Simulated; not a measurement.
# V_Mg-V_O in MgO (Fm-3m), charge −1, part 2 of 2

Wanted: the geometry of V_Mg-V_O at charge −1 in MgO (Fm-3m), and the states that it brings. We take a cell of 54 host atoms with 1 Mg and 1 O taken out.

Plane-wave PAW DFT, r2SCAN; relaxation and single points of a defect supercell at fixed charge in a uniform background.

So far: The structure; Relaxation, r2SCAN.

### Step 3. Single point

Level of this step: plane-wave PAW DFT, r2SCAN; single point of a charged defect supercell on the structure relaxed with r2SCAN; PAW set soft_1.

The relaxed structure is kept and the sampling changed to a 2×2×2 shifted mesh. This run also reports how far each state near the gap is spread, and the spin density at the nuclei.

The sampling is now a 2×2×2 shifted mesh.

qm1_M1.point/input.yaml reads:

```yaml
crystal:
  checkpoint: "../qm1_M1.relax.run"
  host: checkpoint
total_charge: -1
basis:
  ecutwfc: 500
  xc_grid: 2
hamiltonian:
  xc: r2scan
  pseudopotentials: { kind: paw, paw: { folder: soft_1 } }
kpoints:
  mp_grid: { grid: [2, 2, 2], shift: [0.5, 0.5, 0.5] }
magnetization:
  spin_polarized: true
  initial_magnetization: 1
  spin_locking: { lock_magnetization: hard }
scf:
  occupations: { method: fermi_dirac, width: 0.01 }
  max_iter: 60
output:
  forces: true
  eigenvalues: true
  charged_corrections:
    epsilon: 3.24
    static_epsilon: 10.37
    defect_position: [0.583333, 0.583333, 0.416667]
  eigenstates: { localisation: true }
  populations: true
  efg: {}
checkpoint:
  read: "../qm1_M1.relax.run"
  write: "../qm1_M1.point.run"
  compress: false
  write_wavefunctions: false
  write_every: 100000
```

Run with:

```sh
> dft run input.yaml --threads 4 --pin off --max-ram 7536MiB --backend cpu --events-out ev --progress --plain --runs-dir out
```

Numbers of over 12 decimals in the logs are rounded to 6 here.

The log of the run:

```text
[...]
crystal.checkpoint: the structure is that of <dir>, a `relax` run, at its step 5: its result, under r2scan at a charge of -1 e; 52 atoms read, 0 with a starting moment; crystal.structure_sha256 for this input is
[...]
Crystal: 52 atoms, lattice volume = 502.776 Å³
Basis set: ecut = 500 eV, 12675 PW (Γ), exchange–correlation on 144×144×144 points (8 copies of the dense FFT grid, shifted against one another)
Bands: 261, of which v1, the nominal top of the filled ones, is band 209 counted from 1 (208 counted from 0)
Symmetry: 1 space group operations
[...]
k-points: 4 of 8 (time reversal used)
[...]
Stability of the state it starts from, as read at its close in the collinear treatment: not read, because the mixer in use, unlike msr1, does not test its closes by its own steps (another_mixer); its run was given moments
Starting moments: Σ|m| = 1 μB on 52 of 52 sites; this step starts from the density that it was given
[...]
SCF iter   9: F=-64942.219803 eV  HF=-64942.219803 eV  |F-HF|=2.82e-9  |Δ(HF+E_count)|=   7.62e-9  Δρ=1.36e-6 (↑1.35e-6 ↓1.36e-6)  dr2=2.54e-8  dr2_τ=4.99e-10  dr2_m=1.12e-10  M=1.000 μB ∫|m|=1.074 μB  ethr=1.59e-11  ⟨swp⟩=3.6  Hψ=5136  notcnv=0
SCF 1 converged in 9 iterations: F = -64942.219803 eV  dr2 = 2.54e-8
[...]
this state was not tested for a lower state beside it, because the mixer in use, unlike msr1, does not test its closes by its own steps (another_mixer; see scf.mixing.algorithm and scf.lower_state_search)
SCF converged after 9 iterations
Magnetization: 1.0000 μB (209.0000 up, 208.0000 down)
Absolute magnetization: 1.0670 μB (∫|ρ↑−ρ↓|, with the PAW one-centre terms)
[...]
Per-site moments (μB) at R_I (Å): [(3.6330802092473015e-6, 0.818061), (0.000816849, 0.864523), (0.00041555, 0.863737), [... 49 left out ...]
Free energy (F): -64942.219803 eV
[...]
Internal energy: -64942.219803 eV  (E = F + TS)
E sigma→0 (E₀):  -64942.219803 eV
Fermi energy:    10.477356 (↑ 11.638669, ↓ 9.317153) eV
[...]
--- Forces (eV/Å), atoms counted from 1 ---
  atom   1  Mg    -0.00153732    -0.00150493     0.00991134
  atom   2  O     -0.00306869    -0.00361049    -0.00164939
  [... 6 atoms left out ...]
  atom   9  Mg     0.00433002    -0.00390927     0.00050510
  [... 21 atoms left out ...]
  atom  31  O      0.01156874     0.02164760    -0.00119186
  atom  32  Mg     0.00413268     0.04284639    -0.00332233
  atom  33  O     -0.03989762    -0.01538570    -0.00808382
  atom  34  Mg    -0.04279089    -0.00158578    -0.01483464
  [... 8 atoms left out ...]
  atom  43  O      0.02355927     0.01143447    -0.00213912
  atom  44  Mg     0.04339896     0.00291248    -0.00265482
  atom  45  O     -0.01544607    -0.03976462    -0.00917476
  atom  46  Mg    -0.00108773    -0.04262504    -0.01515455
  [... 4 atoms left out ...]
  atom  51  Mg     0.00061876     0.00010176    -0.00204511
  [... 1 atom left out ...]
  max |Σ_I F_I| component: 1.87e-2 eV/Å
--- PAW observables at the nuclei: V_zz in 10²¹ V/m², potentials from the cell's mean, atoms counted from 1 ---
  [... 16 lines on atoms farther from the defect left out ...]
  atom   9  Mg V_zz =    -0.510184   η = 0.4525   by run symmetry: allowed
            electrostatic potential = -1105.126164 V   contact ρ = 7811.535652 e/Å³   contact ρ_s (e/Å³): all electrons -0.005712, valence -0.005606
  [... 42 lines on atoms farther from the defect left out ...]
  atom  31  O  V_zz =    -2.301891   η = 0.3597   by run symmetry: allowed
[...]
atom  32  Mg V_zz =    +1.273278   η = 0.6556   by run symmetry: allowed
[...]
atom  33  O  V_zz =    -2.304309   η = 0.3525   by run symmetry: allowed
[...]
atom  34  Mg V_zz =    +1.278505   η = 0.6124   by run symmetry: allowed
[...]
atom  43  O  V_zz =    -2.302419   η = 0.3596   by run symmetry: allowed
[...]
atom  44  Mg V_zz =    +1.271766   η = 0.6561   by run symmetry: allowed
[...]
atom  45  O  V_zz =    -2.304665   η = 0.3514   by run symmetry: allowed
[...]
atom  46  Mg V_zz =    +1.277494   η = 0.6146   by run symmetry: allowed
[...]
atom  51  Mg V_zz =    -0.513909   η = 0.4253   by run symmetry: allowed
[...]
--- Charged-cell corrections in eV (Makov–Payne, q = -1.000 e, ε = 3.240 of the electrons, 10.370 with the ions) ---
[...]
E_corr1          = +0.807157  (monopole, q²α_M/2εL)
  F Makov-Payne    = n/a  (the rows are of the electrons' constant alone; dft place-levels tells what screens the charge)
[...]
--- Band table (eV; the first three rows and the last of 8) ---
[...]
[... further k-points left out ...]
--- Löwdin populations: 52 sites ---
  site symbol       q [e]    m [muB]
     0     Mg      8.4368     0.0000
     1      O      7.4279     0.0008
  [... 6 atoms left out ...]
     8     Mg      8.4365     0.0000
  [... 21 atoms left out ...]
    30      O      7.4378     0.0118
    31     Mg      8.5173     0.0878
    32      O      7.4381     0.0116
    33     Mg      8.5172     0.0878
  [... 8 atoms left out ...]
    42      O      7.4379     0.0118
    43     Mg      8.5173     0.0878
    44      O      7.4381     0.0116
    45     Mg      8.5173     0.0879
  [... 4 atoms left out ...]
    50     Mg      8.4362    -0.0000
  [... 1 atom left out ...]
  spilling = 0.009440 (of n_electrons = 417.000000)
```

It took 2.3 min on 4 threads of Intel Xeon Platinum 8259CL at 2.50GHz (Skylake/Cascade Lake), shared host; peak memory 3.7 GiB; 8.9 min of CPU time.

Under r2SCAN at a 2×2×2 shifted mesh the largest force component on this structure is 0.05 eV/Å.

States next to the filling edge at the first k-point, on the run's own zero (eigenstates.tsv). The participation number counts the atoms that a state is spread over, of 52; bands count from 0.

```tsv
spin	band	energy (eV)	occupation	participation	largest share on	share
down	202	6.863	1.00	23.1	O49	0.07
down	203	6.880	1.00	13.1	O31	0.12
down	204	7.040	1.00	10.4	O49	0.18
down	205	7.268	1.00	9.9	O31	0.19
down	206	7.332	1.00	8.2	O33	0.21
down	207	7.334	1.00	6.2	O49	0.35
down	208	11.282	0.00	11.8	Mg28	0.13
down	209	13.786	0.00	49.3	Mg28	0.03
down	210	15.004	0.00	32.6	Mg34	0.06
down	211	15.331	0.00	18.3	Mg34	0.09
down	212	15.585	0.00	30.6	Mg28	0.08
up	203	6.869	1.00	12.9	O31	0.12
up	204	7.023	1.00	10.5	O49	0.18
up	205	7.250	1.00	9.3	O31	0.20
up	206	7.309	1.00	8.3	O33	0.21
up	207	7.327	1.00	6.1	O49	0.36
up	208	9.435	1.00	10.6	Mg28	0.15
up	209	13.605	0.00	50.0	Mg34	0.03
up	210	14.612	0.00	19.5	Mg34	0.10
up	211	14.764	0.00	12.7	Mg46	0.12
up	212	15.303	0.00	23.7	Mg28	0.12
up	213	15.761	0.00	45.6	Mg28	0.04
```

Under r2SCAN at the first k-point of a 2×2×2 shifted mesh, the highest filled state is spin up, spread over 11 of 52 atoms, and the lowest empty one, 1.85 eV above it, is spin down, spread over 12 of 52 atoms.

Löwdin populations of the atoms near the centre, and their excess over far atoms of the same element, which can also hold differences between inequivalent host sites (the log counts sites from 0):

```tsv
atom	distance from the centre (Å)	electrons	excess
Mg46	2.40	8.517	0.077
Mg34	2.41	8.517	0.077
Mg44	2.41	8.517	0.077
Mg32	2.41	8.517	0.077
O45	2.46	7.438	0.006
O43	2.46	7.438	0.005
O33	2.46	7.438	0.006
O31	2.47	7.438	0.005
```

The atoms' spheres hold 0.28 of the 1 μB, none over 0.03 μB.

Contact couplings A = (2/3) μ0 ge μB gN μN ρs / (2S h), for each element's most abundant magnetic isotope:

```tsv
atom	isotope	distance from the centre (Å)	contact spin density (e/Å³)	A (MHz)
O22	17O	3.75	0.238	-21.4
O10	17O	3.75	0.238	-21.4
O24	17O	3.75	0.236	-21.2
O12	17O	3.75	0.236	-21.2
Mg28	25Mg	3.21	0.500	-20.3
O29	17O	3.14	0.185	-16.6
O26	17O	3.15	0.184	-16.5
O39	17O	3.14	0.182	-16.3
O16	17O	3.15	0.182	-16.3
Mg46	25Mg	2.40	0.370	-15.0
```

From the caveats of place-levels on the r2SCAN run of this state at a 2×2×2 shifted mesh, each cut to its opening words:

- charge −1 (1 μB): its alignment with the host at atomic sites is doubtful: the cell is too small to show whether the defect's potential has decayed: take a larger one
- charge −1 (1 μB): the far atoms show a dipole or second moment of the defect's charge, for which the correction takes or leaves out 2.863 eV: further moments aren't read, and [...]
- charge −1 (1 μB): flagged: stability check not made

### Step 4. Summary of results

| Property | Result |
| --- | --- |
| charge | −1 |
| total moment | 1.00 μB, locked in the input |
| energy gained in the first finished relaxation of this state as set up | 2.14 eV, from the randomly displaced start |
| largest displacement from the ideal sites | 0.13 Å |
| atoms nearest to the centre | Mg 2.40, Mg 2.41, Mg 2.41, Mg 2.41, O 2.46, O 2.46, O 2.46, O 2.47 Å |
| correction by place-levels, image charge and alignment (r2SCAN) | 0.75 eV |
| highest filled state at the first k-point | spin up, spread over 11 of 52 atoms |
| lowest empty state at the first k-point | 1.85 eV above it, spin down, spread over 12 of 52 atoms |
| largest contact hyperfine coupling | -21 MHz (17O, O22) |

At charge −1 the cell relaxes by 2.14 eV from its start (a figure that depends in part on that start) in its first finished relaxation; after the last one (r2SCAN) atoms stand up to 0.13 Å from the ideal sites; at the first k-point the highest filled state is spread over 11 of 52 atoms and the lowest empty one lies 1.85 eV above it. place-levels (r2SCAN) holds charge −1 at 1 μB, and puts (0/−1) at 3.03 eV above the valence top, with a gap of 5.68 eV. The energy fell by 2.140 eV from the randomly displaced start; against the sites as typed, O33 ends farthest off, by 0.13 Å, once the mean shift is taken out. Against a neutral run at the same places, place-levels reads the difference in charge as narrow (0.58 Å where it is widest against the cell, wide from 1.26 Å); the carrier so read can be that of either run. What this leaves open: the images are only 8.9 Å apart; r2SCAN makes the gap too small and tends to spread out bound carriers.

[Logs are printed without paths, hosts, clocks, repeated set-up lines and the standing remarks that a program may print on its own settings, such as how far it seeks lower states.]

[Hosts, paths, dates, database ids (printed as entryN), source tags and the programs' standing remarks are cut or masked in the printed files.]

[A defect's name tells the site on which it was built; relaxed atoms can leave that site.]

[For some hosts the program warned that the k-mesh of the response run may be too coarse for force constants and the static dielectric constant; such warnings are not shown here.]
